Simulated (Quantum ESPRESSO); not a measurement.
# Mn2Sb: parallel and opposed starts, part 2 of 2

Does Mn2Sb prefer parallel or opposed moments, or none?

Quantum ESPRESSO 7.5; LDA; plane waves with GBRV 1.5 LDA potentials, no spin-orbit coupling.

So far, absolute magnetization (μB): step 2 (run 1 (ferro ++++)) 12.5; step 3 (start 2: antiferro ++−−) 12.8.

### Step 4. Start 3: antiferro +−+−

pw.in reads:

```
&CONTROL
  calculation = 'scf'
  prefix = 'pwscf'
  outdir = './tmp'
  pseudo_dir = './pseudo'
  disk_io = 'nowf'
/
&SYSTEM
  ibrav = 0
  nat = 6
  ntyp = 3
  ecutwfc = 40
  ecutrho = 280
  nbnd = 57
  occupations = 'smearing'
  smearing = 'fd'
  degauss = 0.00734986
  nspin = 2
  starting_magnetization(1) = 0.2333
  starting_magnetization(2) = -0.2333
  starting_magnetization(3) = 0
/
&ELECTRONS
  conv_thr = 1.2d-08
  electron_maxstep = 150
  mixing_beta = 0.3
/
ATOMIC_SPECIES
Mn1    54.9380 mn_lda_v1.5.uspp.F.UPF
Mn2    54.9380 mn_lda_v1.5.uspp.F.UPF
Sb    121.7600 sb_lda_v1.4.uspp.F.UPF
CELL_PARAMETERS angstrom
   4.0780000000    0.0000000000    0.0000000000
   0.0000000000    4.0780000000    0.0000000000
   0.0000000000    0.0000000000    6.5570000000
ATOMIC_POSITIONS crystal
Mn1     0.0000000000    0.0000000000    0.0000000000
Mn2     0.5000000000    0.5000000000    0.0000000000
Mn1     0.5000000000    0.0000000000    0.2897000000
Mn2     0.0000000000    0.5000000000    0.7103000000
Sb      0.5000000000    0.0000000000    0.7207000000
Sb      0.0000000000    0.5000000000    0.2793000000
K_POINTS automatic
6 6 6 0 0 0
```

Command:

```sh
$ OMP_NUM_THREADS=1 mpirun -n 4 pw.x -nk 4 -in pw.in > pw.out
```

The program printed:

```text
     [... lines left out ...]
Program PWSCF v.7.5 starts
     [... lines left out ...]
     number of atoms/cell      =            6
     [... lines left out ...]
     number of electrons       =        90.00
     number of Kohn-Sham states=           57
     kinetic-energy cutoff     =      40.0000  Ry
     charge density cutoff     =     280.0000  Ry
     scf convergence threshold =      1.2E-08
     [... lines left out ...]
      4 Sym. Ops. (no inversion) found
     [... lines left out ...]
     number of k points=    64  Fermi-Dirac smearing, width (Ry)=  0.0073
     [... lines left out ...]
     iteration # 24     ecut=    40.00 Ry     beta= 0.30
     [... lines left out ...]
     Magnetic moment per site  (integrated on atomic sphere of radius R)
     atom   1 (R=0.277)  charge= 13.7540  magn=  2.4953
     atom   2 (R=0.277)  charge= 13.7542  magn= -2.4952
     atom   3 (R=0.277)  charge= 13.6005  magn=  3.4552
     atom   4 (R=0.277)  charge= 13.6005  magn= -3.4551
     atom   5 (R=0.277)  charge= 12.3931  magn= -0.0043
     atom   6 (R=0.277)  charge= 12.3931  magn=  0.0043
     [... lines left out ...]
     the Fermi energy is    13.4125 ev
!    total energy              =   -1213.74188371 Ry
     estimated scf accuracy    <          6.1E-09 Ry
     smearing contrib. (-TS)   =      -0.01749894 Ry
     [... lines left out ...]
     total magnetization       =     0.00 Bohr mag/cell
     absolute magnetization    =    12.65 Bohr mag/cell
     convergence has been achieved in  24 iterations
```

Run time: 2.5 min. Hardware: 4 MPI ranks of Intel Xeon Platinum 8488C (Sapphire Rapids), shared host; peak memory 0.92 GiB; 10 min of CPU time.

Spin moment in the atom's sphere by atom:

```
atom  spin moment in the atom's sphere (μB)
 Mn1                                   2.50
 Mn2                                  -2.50
 Mn3                                   3.46
 Mn4                                  -3.46
 Sb5                                   0.00
 Sb6                                   0.00
```

Numbers from this step:

- smearing term TS: 0.2381 eV
- magnetization: 0 μB
- absolute magnetization: 12.65 μB
- final state: antiferromagnetic

### Step 5. Run 4, typed as no spin polarisation

pw.in reads:

```
&CONTROL
  calculation = 'scf'
  prefix = 'pwscf'
  outdir = './tmp'
  pseudo_dir = './pseudo'
  disk_io = 'nowf'
/
&SYSTEM
  ibrav = 0
  nat = 6
  ntyp = 2
  ecutwfc = 40
  ecutrho = 280
  nbnd = 57
  occupations = 'smearing'
  smearing = 'fd'
  degauss = 0.00734986
/
&ELECTRONS
  conv_thr = 1.2d-08
  electron_maxstep = 150
  mixing_beta = 0.3
/
ATOMIC_SPECIES
Mn     54.9380 mn_lda_v1.5.uspp.F.UPF
Sb    121.7600 sb_lda_v1.4.uspp.F.UPF
CELL_PARAMETERS angstrom
   4.0780000000    0.0000000000    0.0000000000
   0.0000000000    4.0780000000    0.0000000000
   0.0000000000    0.0000000000    6.5570000000
ATOMIC_POSITIONS crystal
Mn      0.0000000000    0.0000000000    0.0000000000
Mn      0.5000000000    0.5000000000    0.0000000000
Mn      0.5000000000    0.0000000000    0.2897000000
Mn      0.0000000000    0.5000000000    0.7103000000
Sb      0.5000000000    0.0000000000    0.7207000000
Sb      0.0000000000    0.5000000000    0.2793000000
K_POINTS automatic
6 6 6 0 0 0
```

The program printed:

```text
     [... lines left out ...]
Program PWSCF v.7.5 starts
     [... lines left out ...]
     number of atoms/cell      =            6
     [... lines left out ...]
     number of electrons       =        90.00
     number of Kohn-Sham states=           57
     kinetic-energy cutoff     =      40.0000  Ry
     charge density cutoff     =     280.0000  Ry
     scf convergence threshold =      1.2E-08
     [... lines left out ...]
     16 Sym. Ops., with inversion, found ( 8 have fractional translation)
     [... lines left out ...]
     number of k points=    40  Fermi-Dirac smearing, width (Ry)=  0.0073
     [... lines left out ...]
     iteration # 16     ecut=    40.00 Ry     beta= 0.30
     [... lines left out ...]
     the Fermi energy is    13.0292 ev
!    total energy              =   -1213.59631480 Ry
     estimated scf accuracy    <          4.7E-10 Ry
     smearing contrib. (-TS)   =      -0.03321508 Ry
     [... lines left out ...]
     convergence has been achieved in  16 iterations
```

It took 35 s on 4 MPI ranks; peak memory 0.61 GiB; 2.3 min of CPU time.

Read from the output:

| Quantity | Value |
| --- | --- |
| smearing term TS | 0.4519 eV |
| final state | non-magnetic (no spin polarisation) |

### Step 6. The states side by side

An order is kept where moments of 0.15 μB or more survive with the typed signs; meshes match where a doubled cell samples the same k points as the first cell.

Ferrimagnetic means that a moment over 0.15 μB on a transition or rare-earth metal, induced ones included, opposes the net moment. Orders:

```
               start        final state  typed order kept  energy over the lowest (meV a seeded atom)  largest site moment (μB)  net moment (μB a cell of the first run)  mesh matched  CPU time (s)
          ferro ++++      ferromagnetic               yes                                        85.3                     3.437                                    11.95           yes         312.4
      antiferro ++--      ferrimagnetic               yes                                           0                     3.592                                    2.508           yes           307
      antiferro +-+-  antiferromagnetic               yes                                       72.26                     3.455                                        0           yes         605.9
no spin polarisation       non-magnetic                 -                                       567.4                         0                                        0           yes         137.2
```

### Step 7. Couplings from the energies

E = −Σ J e·e over ordered pairs of unit vectors, so each pair counts twice. As many shells are taken as there are differences of energy, so the couplings are solved for and no residual tests the model; further shells are folded in, and shells whose pairs keep their relative signs in all orders cancel and are not probed. Couplings from the energies:

```
 pair  distance (Å)  neighbours an atom  J (meV)
Mn-Mn         2.787                   4   -10.66
Mn-Mn         2.884                   2    7.404
```

### Step 8. Outcome

```json
{"lowest state found": "ferrimagnetic (from antiferro ++--)", "largest site moment": "3.59 μB", "next state with moments": "antiferromagnetic, 72.3 meV a seeded atom higher", "state without moments": "567 meV a seeded atom higher", "J of the weightiest shell (Mn-Mn, 2.79 Å; E = −Σ J e·e, ordered pairs)": "-10.7 meV"}
```

What this shows: Forming the moments gains more than four times the spread of the orders, as local moments do. The largest moment changes by 4.3 % between the kept orders, as for well localised moments. This is the lowest of 4 collinear or spinless starts, no proof of the ground state. Energies are free energies at an electronic temperature of 1160 K, which lowers moments and differences where the moments are itinerant.

[Logs and program files are shortened in this print: banners, set-up blocks, solver, clock and traceback lines can be left out without a mark of their own.]

[Logs are printed without paths, hosts, clocks, repeated set-up lines and the standing remarks that a program may print on its own settings, such as how far it seeks lower states.]

[Hosts, paths, dates, database ids (printed as entryN), source tags and the programs' standing remarks are cut or masked in the printed files.]

[Where a cell is said to come from a database of computed structures, the database is the Materials Project.]
